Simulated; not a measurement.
# The substitutional impurity In_C in C (Fd-3m) at charge −1, part 2 of 2

One charge state (−1) of a substitutional impurity in C (Fd-3m), run in a cell of 128 host atoms with 1 C taken out and 1 In put in.

Plane-wave PAW DFT, PBEsol; relaxation and single points of a defect supercell at fixed charge in a uniform background.

So far: Starting point; Relaxation, PBEsol.

### 3. Single point

Level of this step: plane-wave PAW DFT, PBEsol; single point of a charged defect supercell on the structure relaxed with PBEsol; PAW set soft_1.

Defect states can disperse in a cell of this size, so the energy is taken again at a 2×2×2 shifted mesh, on the relaxed structure. This run also reports how far each state near the gap is spread.

The sampling is now a 2×2×2 shifted mesh.

Input file qm1.point/input.yaml:

```yaml
crystal:
  checkpoint: "../qm1.relax.run"
  host: checkpoint
total_charge: -1
basis:
  ecutwfc: 420
  xc_grid: 2
hamiltonian:
  xc: pbesol
  pseudopotentials: { kind: paw, paw: { folder: soft_1 }, xc_functional: pbe }
kpoints:
  mp_grid: { grid: [2, 2, 2], shift: [0.5, 0.5, 0.5] }
scf:
  occupations: { method: fermi_dirac, width: 0.01 }
  max_iter: 80
output:
  forces: true
  eigenvalues: true
  charged_corrections:
    epsilon: 5.87
    static_epsilon: 5.87
    defect_position: [0.5, 0.5, 0.5]
  eigenstates: { localisation: true }
  populations: true
  band_densities: [{ bands: [v1, v1] }, { bands: [c1, c1] }]
  write_density: true
  write_potential: true
  volumetric_format: npy
  elf: true
checkpoint:
  read: "../qm1.relax.run"
  write: "../qm1.point.run"
  compress: false
  write_wavefunctions: false
  write_every: 100000
```

Command:

```
$ dft run input.yaml --threads 4 --pin off --max-ram 7536MiB --backend cpu --events-out ev --progress --plain --runs-dir out
```

Numbers of over 12 decimals in the logs are rounded to 6 here.

Log:

```text
[...]
Warning: at least one further symmetry operation maps every atom of the structure, as the run holds it, onto an atom to within 2.72e-5 (fractional), and is not used: no operation is sought that the atoms, as the run holds them, miss by more than 2.00e-5, [...]
crystal.checkpoint: the structure is that of <dir>, a `relax` run, at its step 6: its result, under pbesol at a charge of -1 e; 128 atoms read, 0 with a starting moment; crystal.structure_sha256 for this input is
[...]
Crystal: 128 atoms, lattice volume = 718.100 Å³
Basis set: ecut = 420 eV, 14163 PW (Γ), exchange–correlation on 144×144×144 points (8 copies of the dense FFT grid, shifted against one another)
Bands: 389, of which v1, the nominal top of the filled ones, is band 261 counted from 1 (260 counted from 0)
Symmetry: 1 space group operations
[...]
k-points: 4 of 8 (time reversal used)
[...]
iter 1 solved again at ethr=5.55e-6 eV; its pass at ethr=3.10e-3 eV (dr2=2.90e-2 eV) is discarded
[...]
SCF iter   6: F=-36822.410730 eV  HF=-36822.410730 eV  |F-HF|=1.64e-8  |Δ(HF+E_count)|=   3.33e-8  Δρ=2.62e-6  dr2=3.51e-8  ethr=1.92e-11  ⟨swp⟩=14.5  Hψ=9791  notcnv=0
SCF 1 converged in 6 iterations: F = -36822.410730 eV  dr2 = 3.51e-8
[...]
SCF converged after 6 iterations
Free energy (F): -36822.410730 eV
[...]
Internal energy: -36822.410730 eV  (E = F + TS)
E sigma→0 (E₀):  -36822.410730 eV
Fermi energy:    16.625650 eV
[...]
--- Forces (eV/Å), atoms counted from 1 ---
  atom   1  C      0.03334580     0.03398960     0.03436851
  atom   2  C     -0.03240822    -0.03358747    -0.03360320
  [... 51 atoms left out ...]
  atom  54  C      0.01226424     0.03466971     0.03201811
  [... 22 atoms left out ...]
  atom  77  C      0.01001785     0.02617786     0.00861620
  atom  78  C      0.03965730     0.01091102     0.03779429
  [... 4 atoms left out ...]
  atom  83  C      0.01084865     0.00987269     0.02778367
  atom  84  C      0.03778078     0.03596181     0.00545746
  atom  85  In    -0.02744679    -0.01708998    -0.02203299
  atom  86  C     -0.10165558    -0.11012640    -0.10412242
  [... 6 atoms left out ...]
  atom  93  C      0.04279366    -0.05646196     0.04383264
  [... 21 atoms left out ...]
  atom 115  C      0.09847257     0.07803214    -0.03165947
  [... 1 atom left out ...]
  atom 117  C     -0.05725660     0.04376601     0.04437737
  [... 11 atoms left out ...]
  max |Σ_I F_I| component: 7.64e-5 eV/Å
--- Charged-cell corrections in eV (Makov–Payne, q = -1.000 e, ε = 5.870) ---
[...]
E_corr1          = +0.395605  (monopole, q²α_M/2εL)
[...]
--- Band table (eV) ---
[...]
[... further k-points left out ...]
--- Löwdin populations: 128 sites ---
  site symbol       q [e]
     0      C      3.9922
     1      C      3.9929
  [... 51 atoms left out ...]
    53      C      4.3171
  [... 22 atoms left out ...]
    76      C      3.9805
    77      C      4.3171
  [... 4 atoms left out ...]
    82      C      3.9805
    83      C      4.3171
    84     In     12.0655
    85      C      4.3164
  [... 6 atoms left out ...]
    92      C      3.9804
  [... 21 atoms left out ...]
   114      C      3.9804
  [... 1 atom left out ...]
   116      C      3.9804
  [... 11 atoms left out ...]
  spilling = 0.003363 (of n_electrons = 522.000000)
--- Band densities, each state counted as filled ---
  window                                       electrons  max residual (eV)  cut levels
  bands: [v1, v1]                               2.000000             2.2e-9           1
  bands: [c1, c1]                               2.000000             4.6e-4           1
```

Wall time 2 min (4 threads of Arm Neoverse V1, shared host); peak memory 4.8 GiB; 7.9 min of CPU time.

The column dr2 measures how far the density is from self-consistency, as an energy; F and HF (Harris–Foulkes) agree once it is small.

Under PBEsol at a 2×2×2 shifted mesh the largest force component on this structure is 0.11 eV/Å, so it isn't at rest in these settings.

States next to the filling edge at the first k-point, on the run's own zero (eigenstates.tsv). The participation number counts the atoms that a state is spread over, of 128; bands count from 0.

```csv
spin,band,energy (eV),occupation,participation,largest share on,share
both,255,12.907,2.00,116.4,C86,0.02
both,256,13.359,2.00,113.9,C84,0.02
both,257,13.359,2.00,113.9,C78,0.02
both,258,14.813,2.00,8.2,C86,0.31
both,259,15.111,2.00,9.8,C54,0.26
both,260,15.111,2.00,9.8,C78,0.24
both,261,18.268,0.00,112.3,C76,0.01
both,262,18.268,0.00,112.4,C53,0.02
both,263,18.338,0.00,115.1,C43,0.02
both,264,18.364,0.00,114.1,C94,0.02
both,265,18.364,0.00,114.1,C95,0.01
```

Under PBEsol at the first k-point of a 2×2×2 shifted mesh, the highest filled state is spread over 10 of 128 atoms, and the lowest empty one, 3.16 eV above it, is spread over 112 of 128 atoms.

Valence electrons by atom (Löwdin), nearest atoms first, with the excess over far atoms of the same element, which can also hold differences between inequivalent host sites (the log counts sites from 0):

```csv
atom,distance from the centre (Å),electrons,excess
In85,0.01,12.065,-
C84,1.88,4.317,0.324
C78,1.89,4.317,0.324
C54,1.89,4.317,0.324
C86,1.89,4.316,0.324
C117,2.58,3.980,-0.012
C83,2.58,3.980,-0.012
C115,2.58,3.980,-0.012
```

Smooth density of the highest filled band in the ac plane at fractional y = 0.500, through the centre, with atoms of C and In within 0.45 Å of it.

Ten steps, logarithmic in the rise over the least value, from '_' (0.00 Å⁻³) to '@' (0.11 Å⁻³), each cell a mean:
```
****==..________________..----::::::..____..____..::::--
++++==..__________________::--::..________....______..::
--==------::__....________..::--::________..::..______..
..::++****++::..----..__..::::::::..________..::..______
__..++######**::--==::__..----......__________..::....__
____::==++**++++==--::____::--::..______________........
________..::++**++::__..__..====::..____________________
________::==++++----====--::::==--::____________________
....::::..==++==++######**++--..::::..______..________..
::..==++==::==--##@@@@######++::..::----::......::....::
==::==****++::::++@@@@##%%%%##__::..--====::....::--::::
==--::++****==----**##**##@@@@##++==::--==----::::::----
::--....--==------::======##@@@@##**==......--::....::::
__....____..__::==::__::::==**######++--____......______
______________::----..__::++##%%%%%%**--__....__________
______________..::----::..--**@@@@%%**::..::--::..______
__________________::--====----**%%##++--========::..____
____________________::::------::::--==++**++--::..______
__________________________--++----++**++==++**==..______
________________________..==****----====::++##**==..____
__________________________--++##**::......==####++::____
..________________________..--++**==..____--++**==----::
::______________________..----::::::..____..::::--==****
==--..____________________::====--::____________--==++**
```
Columns run along a (10.1 Å), rows up along c (10.1 Å). Atoms in or near the plane, at fractional coordinates: C at (0.00, 0.00), C at (0.00, 0.25), C at (0.00, 0.50), C at (0.00, 0.75), C at (0.25, 0.00), C at (0.25, 0.25), C at (0.24, 0.50), C at (0.24, 0.75), C at (0.50, 0.00), C at (0.50, 0.24), In at (0.50, 0.50), C at (0.50, 0.75), C at (0.75, 0.00), C at (0.75, 0.24) and more.

Smooth density of the lowest empty band in the ac plane at fractional y = 0.500, through the centre, with atoms of C and In within 0.45 Å of it.

Ten steps, logarithmic in the rise over the least value, from '0' (0.02 × 1e-2 Å⁻³) to '9' (1.13 × 1e-2 Å⁻³), each cell a mean:
```
8864579998557987766899986568
7764457877556777776777887556
6653356776444446887654577765
6664366777534326887654477787
8555577766645665775676445689
8634578875436777544898643589
8654577886424677634799765689
7666677765432245543577666677
5677777764333213454333578766
5688888775322344554555688876
6666688754223555543677667777
7432378753003665431577632578
8413578766421455332367753579
7545677656653133233235543467
5677777778865302334434443455
6788777789976522434554676567
8777578678865654665687677689
8777689867766777777788777789
8766789987777888877778876679
7655678866777767877666654457
5433466767765425887654543344
5554356778864125887653565556
7654467777764335776666566678
8765688887557876656788865678
```
Columns run along a (10.1 Å), rows up along c (10.1 Å). Atoms in or near the plane, at fractional coordinates: C at (0.00, 0.00), C at (0.00, 0.25), C at (0.00, 0.50), C at (0.00, 0.75), C at (0.25, 0.00), C at (0.25, 0.25), C at (0.24, 0.50), C at (0.24, 0.75), C at (0.50, 0.00), C at (0.50, 0.24), In at (0.50, 0.50), C at (0.50, 0.75), C at (0.75, 0.00), C at (0.75, 0.24) and more.

ELF in the ac plane at fractional y = 0.500, through the centre, with atoms of C and In within 0.45 Å of it. It is the smooth field of the valence electrons, not physical close to the nuclei.

Ten even steps from '0' (0.01) to '9' (0.87), each cell a mean:
```
3563255356325534633553464355
8973015897301589730158973015
7885213688521368852136985213
7757866776776687577557767755
8978984797798579779857977985
2786771278678316767831786882
3563245456324545632553563355
9972026985201379841148973015
7884125677422257754226885213
7767657767622236767656766755
8978975887621012678856977985
2786881276421000246731696782
3563364355222000122453574355
8973015897212211221148973015
7885213688521234432126985213
7767755776774457775457767755
8977985897798678668768977985
1786782278688327857832786782
3564355356335424755652464355
8973015897301588731247984015
7885213688521379841126996213
7767755776775577676557766655
8977985897798589779858977985
1786882278688227868821786882
```
Columns run along a (10.1 Å), rows up along c (10.1 Å). Atoms in or near the plane, at fractional coordinates: C at (0.00, 0.00), C at (0.00, 0.25), C at (0.00, 0.50), C at (0.00, 0.75), C at (0.25, 0.00), C at (0.25, 0.25), C at (0.24, 0.50), C at (0.24, 0.75), C at (0.50, 0.00), C at (0.50, 0.24), In at (0.50, 0.50), C at (0.50, 0.75), C at (0.75, 0.00), C at (0.75, 0.24) and more.

From the caveats of place-levels on the PBEsol run of this state at a 2×2×2 shifted mesh, each cut to its opening words:

- charge −1: its alignment with the host at atomic sites is doubtful: the mean over the far sites moves by +0.0705 eV from their farther parts to their nearer, more than [...]

### 4. Outcome

```json
{
 "charge": "−1",
 "total moment": "none, the run has no spin polarisation",
 "energy gained in the first finished relaxation of this state as set up": "29.95 eV, from the randomly displaced start",
 "largest displacement from the ideal sites": "0.35 Å",
 "neighbours of In85": "C 1.89, C 1.89, C 1.89, C 1.89, C 2.57, C 2.57, C 2.57, C 2.58, C 2.58, C 2.58, C 2.58, C 2.58, C 2.58, C 2.58 Å",
 "correction by place-levels, image charge and alignment (PBEsol)": "0.03 eV",
 "move of In85 off its site": "0.01 Å",
 "highest filled state at the first k-point": "spread over 10 of 128 atoms",
 "lowest empty state at the first k-point": "3.16 eV above it, spread over 112 of 128 atoms"
}
```

In words: At charge −1 the cell relaxes by 29.95 eV from its start (a figure that depends in part on that start) in its first finished relaxation; after the last one (PBEsol) atoms stand up to 0.35 Å from the ideal sites; at the first k-point the highest filled state is spread over 10 of 128 atoms and the lowest empty one lies 3.16 eV above it. place-levels (PBEsol) holds charge −1 at 0 μB, and puts (0/−1) at 1.40 eV above the valence top, with a gap of 4.02 eV. The energy fell by 29.954 eV from the randomly displaced start; against the sites as typed, C86 ends farthest off, by 0.35 Å, once the mean shift is taken out. Against a neutral run at the same places, place-levels reads the difference in charge as narrow (1.35 Å where it is widest against the cell, wide from 1.42 Å); the carrier so read can be that of either run. Keep in mind: PBEsol makes the gap too small and tends to spread out bound carriers; spin–orbit coupling, which can matter with heavy atoms, is left out; force components of up to 0.11 eV/Å remain in a run at the final settings.

[Logs are printed without paths, hosts, clocks, repeated set-up lines and the standing remarks that a program may print on its own settings, such as how far it seeks lower states.]

[Hosts, paths, dates, database ids (printed as entryN), source tags and the programs' standing remarks are cut or masked in the printed files.]

[A defect's name tells the site on which it was built; relaxed atoms can leave that site.]

[For some hosts the program warned that the k-mesh of the response run may be too coarse for force constants and the static dielectric constant; such warnings are not shown here.]
